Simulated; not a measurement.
# CdS (F-43m): V_S-Al_Cd, q = +3

How does the lattice of CdS (F-43m) respond to V_S-Al_Cd at charge +3, and which states lie at the filling edge? The model is a cell of 54 host atoms with 1 site emptied and Al put on another atom's site.

Main program and level: unnamed code; plane-wave PAW DFT, r2SCAN; relaxation and single points of a defect supercell at fixed charge in a uniform background.

### Step 1. Set-up

The cell holds 53 atoms: 26 Cd, 26 S and 1 Al. Cell: a = 12.471 Å, b = 12.471 Å, c = 12.471 Å, α = 60.0°, β = 60.0°, γ = 60.0°. It derives from CdS (space group F-43m). Nearest the centre at fractional (0.292, 0.625, 0.625): Al34 at 1.27 Å, Cd28 at 3.20 Å, Cd16 at 3.20 Å, Cd32 at 3.20 Å, S15 at 3.20 Å, S11 at 3.20 Å, S27 at 3.20 Å, S21 at 4.35 Å. The cell carries charge +3.

The host's dielectric constants go in as inputs: 6.49 for the electrons alone, 10.34 with the ions, computed on the host (DFPT, PBEsol, on the r2SCAN cell), and a cell off the functional's own equilibrium shifts the ionic part.

The cell's shortest repeat is 12.5 Å.

The run is spin-polarised, with the moment locked to 2 μB.

### Step 2. Geometry, r2SCAN

Each atom starts 0.05 Å or so off its site in a random direction: a symmetric start keeps its symmetry, and would miss off-centre moves and Jahn–Teller distortions. Forces are taken at one point at (¼, ¼, ¼). The cell holds 3 electrons fewer than the neutral one, with a uniform background that keeps it neutral on the whole. The moment is locked at 2 μB to get this spin state; other moments, where tried, are runs of their own.

qp3_M2.relax/input.yaml

```yaml
crystal:
  lattice:
    - [0.0, 8.81802968, 8.81802968]
    - [8.81802968, 0.0, 8.81802968]
    - [8.81802968, 8.81802968, 0.0]
  atoms:
    - { symbol: Cd, position: [0.0, 0.0, 0.0] }
    - { symbol: S, position: [0.25, 0.25, 0.25] }
    - { symbol: Cd, position: [0.0, 0.0, 0.33333333] }
    - { symbol: S, position: [0.25, 0.25, 0.58333333] }
    - { symbol: Cd, position: [0.0, 0.0, 0.66666667] }
    - { symbol: S, position: [0.25, 0.25, 0.91666667] }
    - { symbol: Cd, position: [0.0, 0.33333333, 0.0] }
    - { symbol: S, position: [0.25, 0.58333333, 0.25] }
    - { symbol: Cd, position: [0.0, 0.33333333, 0.33333333] }
    - { symbol: Cd, position: [0.0, 0.33333333, 0.66666667] }
    - { symbol: S, position: [0.25, 0.58333333, 0.91666667] }
    - { symbol: Cd, position: [0.0, 0.66666667, 0.0] }
    - { symbol: S, position: [0.25, 0.91666667, 0.25] }
    - { symbol: Cd, position: [0.0, 0.66666667, 0.33333333] }
    - { symbol: S, position: [0.25, 0.91666667, 0.58333333] }
    - { symbol: Cd, position: [0.0, 0.66666667, 0.66666667] }
    - { symbol: S, position: [0.25, 0.91666667, 0.91666667] }
    - { symbol: Cd, position: [0.33333333, 0.0, 0.0] }
    - { symbol: S, position: [0.58333333, 0.25, 0.25] }
    - { symbol: Cd, position: [0.33333333, 0.0, 0.33333333] }
    - { symbol: S, position: [0.58333333, 0.25, 0.58333333] }
    - { symbol: Cd, position: [0.33333333, 0.0, 0.66666667] }
    - { symbol: S, position: [0.58333333, 0.25, 0.91666667] }
    - { symbol: Cd, position: [0.33333333, 0.33333333, 0.0] }
    - { symbol: S, position: [0.58333333, 0.58333333, 0.25] }
    - { symbol: Cd, position: [0.33333333, 0.33333333, 0.33333333] }
    - { symbol: S, position: [0.58333333, 0.58333333, 0.58333333] }
    - { symbol: Cd, position: [0.33333333, 0.33333333, 0.66666667] }
    - { symbol: S, position: [0.58333333, 0.58333333, 0.91666667] }
    - { symbol: Cd, position: [0.33333333, 0.66666667, 0.0] }
    - { symbol: S, position: [0.58333333, 0.91666667, 0.25] }
    - { symbol: Cd, position: [0.33333333, 0.66666667, 0.33333333] }
    - { symbol: S, position: [0.58333333, 0.91666667, 0.58333333] }
    - { symbol: Al, position: [0.33333333, 0.66666667, 0.66666667] }
    - { symbol: S, position: [0.58333333, 0.91666667, 0.91666667] }
    - { symbol: Cd, position: [0.66666667, 0.0, 0.0] }
    - { symbol: S, position: [0.91666667, 0.25, 0.25] }
    - { symbol: Cd, position: [0.66666667, 0.0, 0.33333333] }
    - { symbol: S, position: [0.91666667, 0.25, 0.58333333] }
    - { symbol: Cd, position: [0.66666667, 0.0, 0.66666667] }
    - { symbol: S, position: [0.91666667, 0.25, 0.91666667] }
    - { symbol: Cd, position: [0.66666667, 0.33333333, 0.0] }
    - { symbol: S, position: [0.91666667, 0.58333333, 0.25] }
    - { symbol: Cd, position: [0.66666667, 0.33333333, 0.33333333] }
    - { symbol: S, position: [0.91666667, 0.58333333, 0.58333333] }
    - { symbol: Cd, position: [0.66666667, 0.33333333, 0.66666667] }
    - { symbol: S, position: [0.91666667, 0.58333333, 0.91666667] }
    - { symbol: Cd, position: [0.66666667, 0.66666667, 0.0] }
    - { symbol: S, position: [0.91666667, 0.91666667, 0.25] }
    - { symbol: Cd, position: [0.66666667, 0.66666667, 0.33333333] }
    - { symbol: S, position: [0.91666667, 0.91666667, 0.58333333] }
    - { symbol: Cd, position: [0.66666667, 0.66666667, 0.66666667] }
    - { symbol: S, position: [0.91666667, 0.91666667, 0.91666667] }
  host:
    repeats: [3, 3, 3]
    atoms:
      - { symbol: Cd, position: [0.0, 0.0, 0.0] }
      - { symbol: S, position: [0.75, 0.75, 0.75] }
total_charge: 3
basis:
  ecutwfc: 500
  xc_grid: 2
hamiltonian:
  xc: r2scan
  pseudopotentials: { kind: paw, paw: { folder: soft_1 } }
kpoints:
  mp_grid: { grid: [1, 1, 1], shift: [0.25, 0.25, 0.25] }
magnetization:
  spin_polarized: true
  initial_magnetization: 2
  spin_locking: { lock_magnetization: hard }
scf:
  occupations: { method: fixed }
  max_iter: 100
output:
  forces: true
  charged_corrections:
    epsilon: 6.49
    static_epsilon: 10.34
    defect_position: [0.291667, 0.625, 0.625]
relax:
  f_tol: 0.02
  max_steps: 80
  random_displacement: { amplitude: 0.05, seed: 8427 }
checkpoint:
  write: "../qp3_M2.relax.run"
  compress: false
  write_wavefunctions: true
  write_every: 100000
```

Command:

```bash
dft run input.yaml --threads 32 --pin off --max-ram 56524MiB --backend cuda --events-out ev --progress --plain --runs-dir out --max-vram 78GiB
```

Log:

```text
Warning: This run holds its total moment fixed (magnetization.spin_locking.lock_magnetization: hard) and mixes its density by anderson or broyden (scf.mixing.algorithm, typed or taken by auto). Slabs  [...]
Engine: dft, aarch64-unknown-linux-gnu
[...]
Pseudopotential: Cd, paw, valence charge 20, recommended cutoff 500 eV (meta_gga), soft_1/Cd.paw
Pseudopotential: S, paw, valence charge 6, recommended cutoff 500 eV (meta_gga), soft_1/S.paw
Pseudopotential: Al, paw, valence charge 3, recommended cutoff 500 eV (meta_gga), soft_1/Al.paw
Functional definition: r2SCAN
[...]
Crystal: 53 atoms, lattice volume = 1371.338 Å³
Basis set: ecut = 500 eV, 34717 PW (Γ), exchange–correlation on 192×192×192 points (8 copies of the dense FFT grid, shifted against one another)
[...]
Functional: x = r2scan, c = r2scan; τ floored in thin density (d = 2e-4 eV/Å³)
SCF iter   1: F=—  HF=-239128.552166 eV  |F-HF|=—  |Δ(HF+E_count)|=         —  Δρ=2.31e-2 (↑2.09e-2 ↓2.31e-2)  dr2=2.56e1  dr2_τ=6.15e-2  dr2_m=4.41e-2  M=2.000 μB ∫|m|=2.030 μB  β_m=1.20  ethr=3.10e- [...]
[...]
spin=Collinear: Resta preconditioning applied to the charge; magnetization (m = ρ↑ − ρ↓) channel mixes plain (no charge-response kernel on spin).
SCF iter   2: F=—  HF=-239124.304941 eV  |F-HF|=—  |Δ(HF+E_count)|=    4.25e0  Δρ=1.32e-2 (↑1.32e-2 ↓1.29e-2)  dr2=9.44e0  dr2_τ=1.39e-1  dr2_m=2.77e-3  M=2.000 μB ∫|m|=2.199 μB  β_m=1.20  ethr=3.10e- [...]
[...]
SCF 1 converged in 18 iterations: F = -239123.848838 eV  dr2 = 9.86e-7
[...]
SCF 7 converged in 16 iterations: F = -239125.520394 eV  dr2 = 5.14e-9
[...]
SCF 8 converged in 2 iterations: F = -239125.520394 eV  dr2 = 3.51e-9
[...]
--- Relaxed structure (7 steps of the walk, 7 accepted, 0 SCFs on fresh bases) ---
[...]
```

Run time: 19 s. Hardware: 1 × NVIDIA GB200 with 32 threads of Arm Neoverse V2, shared host; peak memory 3.2 GiB; 54 s of CPU time.

The steps of the relaxation:

```
step  energy less that of the first step (eV)  largest force component (eV/Å)
   1                                   0.0000                          1.4017
   2                                  -1.4811                          0.4710
   3                                  -1.6375                          0.1498
   4                                  -1.6597                          0.0630
   5                                  -1.6673                          0.0631
   6                                  -1.6701                          0.0262
   7                                  -1.6716                          0.0112
```

The atoms that moved most (Å, from the sites as typed, ahead of the random displacement, the mean shift of all atoms taken out):

```
atom      dx      dy      dz  length
Cd32  -0.274  -0.274   0.244   0.458
Cd16   0.237  -0.275  -0.268   0.451
Cd28  -0.275   0.236  -0.268   0.451
 S27   0.142  -0.115  -0.116   0.216
 S11  -0.112  -0.113   0.146   0.216
 S15  -0.114   0.141  -0.116   0.215
Al34   0.075   0.073   0.076   0.129
  S4  -0.047  -0.037  -0.043   0.074
```

The largest force component ends at 0.0112 eV/Å, within the tolerance of 0.02 eV/Å. The energy fell by 1.67 eV, counted from the randomly displaced start.

Neighbours of the ideal centre at the end:

```
atom  distance (Å)
Al34         1.405
 S27         3.008
 S15         3.019
 S11         3.022
Cd28         3.629
Cd32         3.633
Cd16         3.640
 S25         4.319
  S6         4.321
 S21         4.323
Cd50         4.327
 S13         4.327
 S47         4.328
Cd20         4.334
Cd46         4.335
Cd24         4.338
```

### Step 3. Single point

Defect states can disperse in a cell of this size, so the energy is taken again at a 2×2×2 shifted mesh, on the relaxed structure. This run also reports how far each state near the gap is spread, and the spin density at the nuclei.

The sampling is now a 2×2×2 shifted mesh.

qp3_M2.point/input.yaml

```yaml
crystal:
  checkpoint: "../qp3_M2.relax.run"
  host: checkpoint
total_charge: 3
basis:
  ecutwfc: 500
  xc_grid: 2
hamiltonian:
  xc: r2scan
  pseudopotentials: { kind: paw, paw: { folder: soft_1 } }
kpoints:
  mp_grid: { grid: [2, 2, 2], shift: [0.5, 0.5, 0.5] }
magnetization:
  spin_polarized: true
  initial_magnetization: 2
  spin_locking: { lock_magnetization: hard }
scf:
  occupations: { method: fermi_dirac, width: 0.01 }
  max_iter: 100
output:
  forces: true
  eigenvalues: true
  charged_corrections:
    epsilon: 6.49
    static_epsilon: 10.34
    defect_position: [0.291667, 0.625, 0.625]
  eigenstates: { localisation: true }
  populations: true
  efg: {}
checkpoint:
  read: "../qp3_M2.relax.run"
  write: "../qp3_M2.point.run"
  compress: false
  write_wavefunctions: false
  write_every: 100000
```

Log:

```text
[...]
crystal.checkpoint: the structure is that of <dir>, a `relax` run, at its step 7: its result, under r2scan at a charge of 3 e; 53 atoms read, 0 with a starting moment; crystal.structure_sha256 for thi [...]
Cd: output.efg is read without spin–orbit coupling, which moves field gradients at and beside such atoms by some per cent and up to a factor of two; PAW files take it under magnetization.noncollinear  [...]
[...]
Crystal: 53 atoms, lattice volume = 1371.338 Å³
Basis set: ecut = 500 eV, 34717 PW (Γ), exchange–correlation on 192×192×192 points (8 copies of the dense FFT grid, shifted against one another)
Bands: 407, of which v1, the nominal top of the filled ones, is band 338 counted from 1 (337 counted from 0)
[...]
k-points: 4 of 8 (time reversal used)
[...]
SCF 1 converged in 13 iterations: F = -239126.898636 eV  dr2 = 3.33e-8
[...]
SCF converged after 13 iterations
[...]
--- Löwdin populations: 53 sites ---
[...]
spilling = 0.006811 (of n_electrons = 676.000000)
[...]
```

The job ended after 12 s (1 × NVIDIA GB200 with 32 threads; peak memory 3.7 GiB; 2.4 min of CPU time).

Under r2SCAN at a 2×2×2 shifted mesh the largest force component on this structure is 0.19 eV/Å, so it isn't at rest in these settings.

From eigenstates.tsv, first k-point; energies on the run's zero. The participation number counts the atoms that a state is spread over, of 53; bands count from 0.

```
spin  band  energy (eV)  occupation  participation  largest share on  share
down   330        5.442        1.00           26.3               S35   0.09
down   331        5.446        1.00           26.0               S35   0.09
down   332        5.475        1.00           31.9               S41   0.05
down   333        5.508        1.00           29.6               S37   0.07
down   334        5.571        1.00           33.0               S37   0.06
down   335        5.579        1.00           32.5               S37   0.06
down   336        5.914        0.00           30.3               S41   0.06
down   337        5.923        0.00           29.7               S49   0.06
down   338        7.795        0.00           37.0              Al34   0.07
down   339        8.690        0.00           18.2              Al34   0.13
down   340        9.079        0.00           35.8              Al34   0.10
  up   333        5.479        1.00           28.9               S37   0.07
  up   334        5.512        1.00           33.4               S37   0.05
  up   335        5.516        1.00           33.0               S37   0.05
  up   336        5.846        1.00           31.2               S41   0.06
  up   337        5.849        1.00           30.8               S49   0.06
  up   338        7.152        1.00            5.9              Al34   0.39
  up   339        8.171        0.00           34.1              Al34   0.12
  up   340        8.894        0.00           26.2              Cd28   0.09
  up   341        9.339        0.00           38.9              Al34   0.05
  up   342        9.392        0.00           24.7              Cd16   0.11
  up   343        9.399        0.00           24.6              Cd32   0.14
```

The largest moments in the atoms' spheres: Al34 0.12, S49 0.05, S19 0.05, S41 0.05, S29 0.04, S17 0.04 μB.

Isotropic hyperfine couplings from the contact spin densities (Fermi contact term with core polarisation, no dipolar part), the largest:

```
atom  isotope  distance from the centre (Å)  contact spin density (e/Å³)  A (MHz)
Al34     27Al                          1.40                         4.37    377.0
Cd22    111Cd                          5.21                         1.23    -86.9
Cd52    111Cd                          5.21                         1.23    -86.9
Cd30    111Cd                          5.21                         1.19    -83.7
Cd38    111Cd                          6.69                       -0.516     36.4
Cd42    111Cd                          6.71                       -0.515     36.3
 Cd1    111Cd                          6.72                       -0.515     36.3
Cd14    111Cd                          6.06                       -0.360     25.4
Cd26    111Cd                          6.06                       -0.359     25.3
 Cd9    111Cd                          7.30                       -0.353     24.9
```

From the caveats of place-levels on the r2SCAN run of this state at a 2×2×2 shifted mesh, each cut to its opening words:

- charge +3 (2 μB): it parts from the run at its places by a charge that spreads by about 3.1 Å along one vector (1.8 Å or more is wide), by its potential at epsilon 6.49, taken [...]
- charge +3 (2 μB): its moments are held at its close (magnetization.spin_locking), by a field of 0.761 eV a Bohr magneton, and its energy and levels are of the state that this [...]
- charge +3 (2 μB): flagged: stability check not made

### Step 4. What came out

```
charge                                                                 : +3
total moment                                                           : 2.00 μB, locked in the input
energy over the lowest state of this charge, uncorrected               : 1.94 eV
energy gained in the first finished relaxation of this state as set up : 1.67 eV, from the randomly displaced start
largest displacement from the ideal sites                              : 0.46 Å
atoms nearest to the centre                                            : Al 1.40, S 3.01, S 3.02, S 3.02, Cd 3.63, Cd 3.63, Cd 3.64 Å
states at the filling edge                                             : filled in part
```

In words: At charge +3 the cell relaxes by 1.67 eV from its start (a figure that depends in part on that start) in its first finished relaxation; after the last one (r2SCAN) atoms stand up to 0.46 Å from the ideal sites. place-levels (r2SCAN) holds charge +3 at 0 μB (lowest) and 2 μB (1.53 eV over the lowest), and puts (+3/+2) at 0.95 eV (no change of the lowest state) above the valence top, with a gap of 1.54 eV. Another run of this charge, with another spin or start, lies 1.94 eV lower under r2SCAN at a 2×2×2 shifted mesh, so this is not the ground state. The energy fell by 1.672 eV from the randomly displaced start; against the sites as typed, Cd32 ends farthest off, by 0.46 Å, once the mean shift is taken out. Under r2SCAN at a 2×2×2 shifted mesh, some levels at the filling edge are filled in part, under a smearing of 0.01 eV. Under r2SCAN the spin or a carrier reads as spread out; as far as it is, those hyperfine couplings shrink as the cell grows and aren't those of a centre alone. Limits: r2SCAN makes the gap too small and tends to spread out bound carriers; spin–orbit coupling, which can matter with heavy atoms, is left out; force components of up to 0.19 eV/Å remain in a run at the final settings.

[Logs are printed without paths, hosts, clocks, repeated set-up lines and the standing remarks that a program may print on its own settings, such as how far it seeks lower states.]

[Hosts, paths, dates, database ids (printed as entryN), source tags and the programs' standing remarks are cut or masked in the printed files.]

[A defect's name tells the site on which it was built; relaxed atoms can leave that site.]

[For some hosts the program warned that the k-mesh of the response run may be too coarse for force constants and the static dielectric constant; such warnings are not shown here.]
